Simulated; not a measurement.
**FeS2 (Marcasite): the PBE gap against the k mesh of the density**

How far can the k mesh of the density be lowered for the gap of FeS2 (Marcasite)?

Calculated with an electronic-structure code; DFT, PBE, plane waves, PAW.

### Step 1. Starting point

The structure is orthorhombic, space group Pnnm (No. 58). The conventional cell has a = 4.445 Å, b = 5.425 Å, c = 3.386 Å, α = 90.00°, β = 90.00°, γ = 90.00°. Nearest to Fe lie 6 S at 2.24 to 2.25 Å. Nearest to S lie 1 S at 2.21 Å and 3 Fe at 2.24 to 2.25 Å. Farther neighbours and most contacts between anions are not listed.

The cell and positions come from the Crystallography Open Database and are kept as given unless a step says otherwise. The default PAW set here is soft_2. Its files were made with PBE.

### Step 2. k mesh of the density: 2×2×2

input.yaml reads:

```yaml
crystal:
  lattice:
    - [4.4446, 0.0, 0.0]
    - [0.0, 5.4246, 0.0]
    - [0.0, 0.0, 3.3864]
  atoms:
    - { symbol: Fe, position: [0.0, 0.0, 0.0] }
    - { symbol: Fe, position: [0.5, 0.5, 0.5] }
    - { symbol: S, position: [0.2004, 0.3787, 0.0] }
    - { symbol: S, position: [0.7996, 0.6213, 0.0] }
    - { symbol: S, position: [0.7004, 0.1213, 0.5] }
    - { symbol: S, position: [0.2996, 0.8787, 0.5] }
kpoints:
  mp_grid: { grid: [2, 2, 2] }
  band_path:
    path:
      - [0.0, 0.0, 0.0]
      - [0.5, 0.0, 0.0]
      - [0.5, 0.5, 0.0]
      - [0.0, 0.5, 0.0]
      - [0.0, 0.0, 0.5]
      - [0.5, 0.0, 0.5]
      - [0.5, 0.5, 0.5]
      - [0.0, 0.5, 0.5]
      - [0.4, 0.0, 0.0]
      - [0.0, -0.5, 0.375]
    npoints: 1
hamiltonian:
  xc: pbe
scf:
  occupations: { method: fixed }
  n_extra_bands: 6
output:
  eigenvalues: true
```

Run with:

```sh
$ dft run input.yaml --threads 3 --pin off --max-ram 92160MiB --backend cuda --events-out ev --progress --plain --runs-dir out --devices 1 --max-vram 13GiB
```

Numbers of over 12 decimals in the logs are rounded to 6 here.

What it wrote:

```text
scf.n_extra_bands = 6 over 28 filled bands (N_el = 56.0): the run solves 34 bands
GPUs: using 1 of 1 available (devices: 1).
Engine: dft, x86_64-unknown-linux-gnu
Pseudopotentials: kind: paw
Pseudopotential: Fe, paw, valence charge 16, recommended cutoff 420 eV (normal), Fe.paw
Pseudopotential: S, paw, valence charge 6, recommended cutoff 420 eV (normal), S.paw
Functional definition: PBE
  parameter kappa = 0.804
  parameter beta = 0.066725
  exchange = pbe_x(kappa = kappa, mu = beta*pi^2/3)
  correlation = pbe_c(beta = beta)
device memory: the entry about to start is reckoned to put 1.9 GiB on a device that reports 55.3 GiB free (of which the cap on the GPU budget leaves the run 13.0 GiB)
GPU FFT provider: cuFFT
GPU libraries: cuBLAS 13.8.2, cuFFT 12.4.0, cuSOLVER 12.3.4
Crystal: 6 atoms, lattice volume = 81.647 Å³
Basis set: ecut = 420 eV, 1607 PW (Γ)
Bands: 34, of which v1, the nominal top of the filled ones, is band 28 counted from 1 (27 counted from 0)
Symmetry: 8 space group operations
Space group: Pnnm (ITA 58), of the structure as read, at distance tolerance 4.3e-5 Å
k-points: 8
Non-local potential: Fe, projectors of the file, l = 0: 3, l = 1: 2, l = 2: 3, l = 3: 1
Non-local potential: S, projectors of the file, l = 0: 2, l = 1: 2, l = 2: 2
PAW form: soft (Blöchl's): semilocal exchange-correlation on the pseudo side does not see the compensation charge
PAW one-centre angular grid: Fe, 590 points (default); XC on 64 Gauss nodes
PAW one-centre angular grid: S, 110 points (default); XC on 64 Gauss nodes
Initial density: superposition of atomic densities (neutral atoms: chi_scale 0, normalization atom), corrected by the library's trained network
Initial wavefunctions: pseudopotential atomic-orbital guess
GPU buffer pool allocated for 28800 grid points (all kernels)
GPU transforms: local potential and band sums: pruned to the plane-wave sphere, on 30×40×24
Functional: x = pbe(κ = 0.804, μ = 0.219515), c = pbe(β = 0.066725)
SCF iter   1: F=—  HF=-12572.150453 eV  |F-HF|=—  |Δ(HF+E_count)|=         —  Δρ=7.71e-3  dr2=1.57e-2  ethr=1.77e-3  ⟨swp⟩=4.8  Hψ=961  notcnv=0  defer=31
preconditioner: auto → Resta (q_TF=auto, 2.562 Å⁻¹)  ε∞=13.0  [insulator: Δε(μ)=0.949 eV  Ē_g=7.498 eV  n_scr=20 (ndim 8)  ℏωp=26.0 eV  f_vac=0.000  ε∞_Penn≈13.0]
SCF iter   2: F=—  HF=-12572.145401 eV  |F-HF|=—  |Δ(HF+E_count)|=   5.05e-3  Δρ=4.13e-3  dr2=4.95e-3  ethr=2.81e-5  ⟨swp⟩=2.2  Hψ=504  notcnv=0  defer=32
SCF iter   3: F=—  HF=-12572.144843 eV  |F-HF|=—  |Δ(HF+E_count)|=   5.58e-4  Δρ=4.79e-4  dr2=1.52e-4  ethr=8.84e-6  ⟨swp⟩=2.1  Hψ=422  notcnv=0  defer=32
SCF iter   4: F=—  HF=-12572.144954 eV  |F-HF|=—  |Δ(HF+E_count)|=   1.10e-4  Δρ=7.92e-4  dr2=4.34e-4  ethr=2.72e-7  ⟨swp⟩=2.2  Hψ=471  notcnv=0  defer=29
SCF iter   5: F=—  HF=-12572.144898 eV  |F-HF|=—  |Δ(HF+E_count)|=   5.56e-5  Δρ=2.81e-4  dr2=6.23e-5  ethr=2.72e-7  ⟨swp⟩=2.8  Hψ=469  notcnv=0  defer=29
SCF iter   6: F=—  HF=-12572.145195 eV  |F-HF|=—  |Δ(HF+E_count)|=   2.97e-4  Δρ=8.17e-5  dr2=5.67e-6  ethr=1.11e-7  ⟨swp⟩=2.0  Hψ=298  notcnv=0  defer=15
SCF iter   7: F=-12572.145195 eV  HF=-12572.145195 eV  |F-HF|=2.61e-8  |Δ(HF+E_count)|=   1.93e-7  Δρ=8.03e-6  dr2=6.45e-8  ethr=1.79e-10  ⟨swp⟩=7.8  Hψ=1192  notcnv=0
SCF 1 converged in 7 iterations: F = -12572.145195 eV  dr2 = 6.45e-8
[...]
device memory: the entry about to start is reckoned to put 1.2 GiB on a device that reports 57.3 GiB free (of which the cap on the GPU budget leaves the run 13.0 GiB)
NSCF: frozen V_eff on 10 k-points
SCF converged after 7 iterations
Free energy (F): -12572.145195 eV
Harris-Foulkes:  -12572.145195 eV  (|F-HF|=2.61e-8)
Internal energy: -12572.145195 eV  (E = F + TS)
E sigma→0 (E₀):  -12572.145195 eV
Fermi energy:    12.432029 eV
--- Per-component energies (eV) ---
  E_band       = -490.930362
  E_kinetic    = 1146.646942
  E_local      = -6165.426218  (includes V_loc(G=0)·N_el)
  E_nonlocal   = 540.250832
  E_hartree    = 2629.310111
  E_xc         = -629.976616
  E_vxc        = -661.703669  (∫ρ·V_xc dr)
  E_paw        = -5128.715210  (= ΣΔE_a)
  E_vpaw       = -609.308486  (= ΣTr[D̂ρ^β])
  E_aug_tail   = 0.001691  (compensation charges beyond the density's cutoff)
  E_ewald      = -4964.236727
  E_smearing   = -0.000000  (= −TS)
  E_closure    = -0.000000  (closes the sum)
  Σ components = -12572.145195   (vs F -12572.145195, Δ=0.00e0)
--- Band table (eV; the first three rows and the last of 8) ---
  k-point 0: bands = [... 24 lower, 11.5232, 11.7513, 11.8224, 11.9744, 13.7327, 13.9324, 15.2964, 15.5877, ... 2 higher]
  k-point 1: bands = [... 24 lower, 11.5861, 11.5861, 12.1238, 12.1238, 13.9597, 13.9597, 14.1622, 14.1622, ... 2 higher]
  k-point 2: bands = [... 24 lower, 11.6784, 11.6784, 12.1972, 12.1972, 13.6543, 13.6543, 14.9119, 14.9119, ... 2 higher]
  k-point 7: bands = [... 24 lower, 11.9181, 11.9181, 12.1667, 12.1667, 14.1761, 14.1761, 14.5531, 14.5531, ... 2 higher]
```

The job ended after 5.2 s (1 × NVIDIA H100 80GB HBM3 (shared by 6 runs) with 3 threads of AMD EPYC 7R13 (Zen 3), shared host; peak memory 0.94 GiB).

In the SCF lines HF is the Harris–Foulkes energy and dr2 the Hartree energy of the density residual, in eV; the loop may stop once dr2 is under the threshold and the program's other checks hold. Hψ counts applications of the Hamiltonian.

This step gave:

```
gap                  : 0.8153 eV
valence top at       : k = (0.400, 0.000, 0.000)
conduction bottom at : T
least direct gap     : 1.163 eV
```

The gap is indirect, with the least direct gap 0.35 eV higher.

### Step 3. k mesh of the density: 4×2×4

Changes to input.yaml since step 2:

```diff
@@ -13,3 +13,3 @@
 kpoints:
-  mp_grid: { grid: [2, 2, 2] }
+  mp_grid: { grid: [4, 2, 4] }
   band_path:
@@ -34 +34,5 @@
   eigenvalues: true
+  write_density: true
+  write_potential: true
+  elf: true
+  volumetric_format: npy
```

What it wrote:

```text
[...]
GPUs: using 1 of 1 available (devices: 1).
[...]
GPU FFT provider: cuFFT
GPU libraries: cuBLAS 13.8.2, cuFFT 12.4.0, cuSOLVER 12.3.4
Crystal: 6 atoms, lattice volume = 81.647 Å³
Basis set: ecut = 420 eV, 1607 PW (Γ)
Bands: 34, of which v1, the nominal top of the filled ones, is band 28 counted from 1 (27 counted from 0)
[... 1 set-up line as in the run before ...]
[...]
k-points: 18 of 32
[...]
--- Band table (eV; the first three rows and the last of 18) ---
  k-point 0: bands = [... 24 lower, 11.5304, 11.7522, 11.7988, 11.9763, 13.7286, 13.9173, 15.2869, 15.5776, ... 2 higher]
  k-point 1: bands = [... 24 lower, 11.5553, 11.5696, 12.3210, 12.4337, 14.0542, 14.1641, 14.2035, 14.9668, ... 2 higher]
  k-point 2: bands = [... 24 lower, 11.5871, 11.5871, 12.1223, 12.1223, 13.9601, 13.9601, 14.1521, 14.1521, ... 2 higher]
  k-point 17: bands = [... 24 lower, 11.8956, 11.8956, 12.1678, 12.1678, 14.1756, 14.1756, 14.5422, 14.5422, ... 2 higher]
[key lines of the parts left out:]
SCF converged after 8 iterations
Free energy (F): -12572.381899 eV
Fermi energy:    12.477331 eV
```

It took 8.3 s on 1 × NVIDIA H100 80GB HBM3 (shared by 6 runs) with 3 threads; peak memory 0.94 GiB; 4.4 s of CPU time.

Numbers from this step:

```yaml
gap: 0.8353 eV
valence_top_at: k = (0.400, 0.000, 0.000)
conduction_bottom_at: T
least_direct_gap: 1.158 eV
```

The gap is 0.835 eV, +0.020 eV from the run before at this level.

### Step 4. k mesh of the density: 6×4×8 (the default)

input.yaml, the sections that differ from step 3:

```yaml
kpoints:
  mp_grid: { grid: [6, 4, 8] }
  band_path:
    path:
      - [[0.0, 0.0, 0.0], [0.5, 0.0, 0.0], [0.5, 0.5, 0.0], [0.0, 0.5, 0.0], [0.0, 0.0, 0.0], [0.0, 0.0, 0.5], [0.5, 0.0, 0.5], [0.5, 0.5, 0.5], [0.0, 0.5, 0.5], [0.0, 0.0, 0.5]]
      - [[0.5, 0.0, 0.0], [0.5, 0.0, 0.5]]
      - [[0.0, 0.5, 0.0], [0.0, 0.5, 0.5]]
      - [[0.5, 0.5, 0.0], [0.5, 0.5, 0.5]]
    npoints: 10
scf:
  occupations: { method: fermi_dirac, width: 0.02 }
  n_extra_bands: 6
# crystal, hamiltonian, output: as in step 3
```

What it wrote:

```text
[...]
GPUs: using 1 of 1 available (devices: 1).
[...]
GPU FFT provider: cuFFT
GPU libraries: cuBLAS 13.8.2, cuFFT 12.4.0, cuSOLVER 12.3.4
Crystal: 6 atoms, lattice volume = 81.647 Å³
Basis set: ecut = 420 eV, 1607 PW (Γ)
Bands: 34, of which v1, the nominal top of the filled ones, is band 28 counted from 1 (27 counted from 0)
[... 1 set-up line as in the run before ...]
[...]
k-points: 60 of 192
[...]
--- Band table (eV; the first three rows and the last of 60) ---
  k-point 0: bands = [... 24 lower, 11.5337, 11.7620, 11.7988, 11.9850, 13.7292, 13.9237, 15.2877, 15.5774, ... 2 higher]
  k-point 1: bands = [... 24 lower, 11.6653, 11.6970, 12.1249, 12.1391, 13.9506, 13.9689, 15.0359, 15.3570, ... 2 higher]
  k-point 2: bands = [... 24 lower, 11.5639, 11.5735, 12.3233, 12.4350, 14.0617, 14.1628, 14.2041, 14.9665, ... 2 higher]
  k-point 59: bands = [... 24 lower, 11.8952, 11.8952, 12.1649, 12.1649, 14.1786, 14.1786, 14.5469, 14.5469, ... 2 higher]
[key lines of the parts left out:]
SCF converged after 6 iterations
Free energy (F): -12572.389705 eV
Fermi energy:    12.937953 eV
```

Elapsed: 15 s, on 1 × NVIDIA H100 80GB HBM3 (shared by 6 runs) with 3 threads; peak memory 0.98 GiB; 6.1 s of CPU time.

Numbers from this step:

```
gap                  : 0.8390 eV
valence top at       : k = (0.400, 0.000, 0.000)
conduction bottom at : T
least direct gap     : 1.162 eV
```

The gap is 0.839 eV, +0.004 eV from the run before at this level.

### Step 5. k mesh of the density: 8×6×10

input.yaml, the sections that differ from step 4:

```yaml
kpoints:
  mp_grid: { grid: [8, 6, 10] }
  band_path:
    path:
      - [0.0, 0.0, 0.0]
      - [0.5, 0.0, 0.0]
      - [0.5, 0.5, 0.0]
      - [0.0, 0.5, 0.0]
      - [0.0, 0.0, 0.5]
      - [0.5, 0.0, 0.5]
      - [0.5, 0.5, 0.5]
      - [0.0, 0.5, 0.5]
      - [0.4, 0.0, 0.0]
      - [0.0, -0.5, 0.375]
    npoints: 1
scf:
  occupations: { method: fixed }
  n_extra_bands: 6
output:
  eigenvalues: true
# crystal, hamiltonian: as in step 4
```

What it wrote:

```text
[...]
GPUs: using 1 of 1 available (devices: 1).
[...]
GPU FFT provider: cuFFT
GPU libraries: cuBLAS 13.8.2, cuFFT 12.4.0, cuSOLVER 12.3.4
Crystal: 6 atoms, lattice volume = 81.647 Å³
Basis set: ecut = 420 eV, 1607 PW (Γ)
Bands: 34, of which v1, the nominal top of the filled ones, is band 28 counted from 1 (27 counted from 0)
[... 1 set-up line as in the run before ...]
[...]
k-points: 120 of 480
[...]
--- Band table (eV; the first three rows and the last of 120) ---
  k-point 0: bands = [... 24 lower, 11.5335, 11.7618, 11.7986, 11.9848, 13.7292, 13.9235, 15.2877, 15.5773, ... 2 higher]
  k-point 1: bands = [... 24 lower, 11.7128, 11.7140, 12.0089, 12.0870, 13.8856, 13.9532, 15.1694, 15.4271, ... 2 higher]
  k-point 2: bands = [... 24 lower, 11.5229, 11.6221, 12.2835, 12.3652, 14.0254, 14.1245, 14.4901, 15.1247, ... 2 higher]
  k-point 119: bands = [... 24 lower, 11.8951, 11.8951, 12.1647, 12.1647, 14.1785, 14.1785, 14.5468, 14.5468, ... 2 higher]
[key lines of the parts left out:]
SCF converged after 8 iterations
Free energy (F): -12572.389636 eV
Fermi energy:    12.492612 eV
```

Elapsed: 15 s, on 1 × NVIDIA H100 80GB HBM3 (shared by 6 runs) with 3 threads; peak memory 0.96 GiB.

Numbers from this step:

```yaml
gap: 0.8389 eV
valence_top_at: k = (0.400, 0.000, 0.000)
conduction_bottom_at: T
least_direct_gap: 1.158 eV
```

The gap is 0.839 eV, as in the run before at this level.

### Step 6. The series

Differences are against the last row; a negative gap means that bands overlap, and a run with a band path holds that path's time. Times are wall times on 1 × NVIDIA H100 80GB HBM3 (shared by 6 runs) with 3 threads of AMD EPYC 7R13 (Zen 3), shared host, good to a factor of about two.

```
k mesh of the density  gap (eV)  direct gap (eV)  gap error (eV)  energy error (meV/atom)  irreducible k   time
                2×2×2     0.815            1.163          −0.024                    +40.7              8  5.2 s
                4×2×4     0.835            1.158          −0.004                     +1.3             18  8.3 s
                6×4×8     0.839            1.162         +0.0001                     +0.0             60   15 s
               8×6×10     0.839            1.158          +0.000                     +0.0            120   15 s
```

### Step 7. Results

- 2×2×2: 0.815 eV
- 4×2×4: 0.835 eV
- 6×4×8: 0.839 eV
- 8×6×10: 0.839 eV

The gap holds to 0.02 eV from 4×2×4 on. At 2×2×2 the gap is off by −0.024 eV and the energy by +41 meV/atom. The gap is read over the mesh and added points near the edges, so meshes differ mainly through the density and, for a hybrid, the exchange operator. The runs have no spin polarisation. For a closed low-spin shell that is the natural state; where a d or f shell is open it is a constraint, and the gap is then not the crystal's own.

[Paths, hosts, dates, memory and timing lines, banners, echoed tables and standing remarks are left out of the program output.]

[Logs are printed without paths, hosts, clocks, repeated set-up lines and the standing remarks that a program may print on its own settings, such as how far it seeks lower states.]

[Runs of the session that timed out or met a known fault of the program may be left out.]

[Cells called generated may have been cut or substituted from an entry of the Crystallography Open Database or the Materials Project.]

[Hosts, paths, dates, database ids (printed as entryN), source tags and the programs' standing remarks are cut or masked in the printed files.]
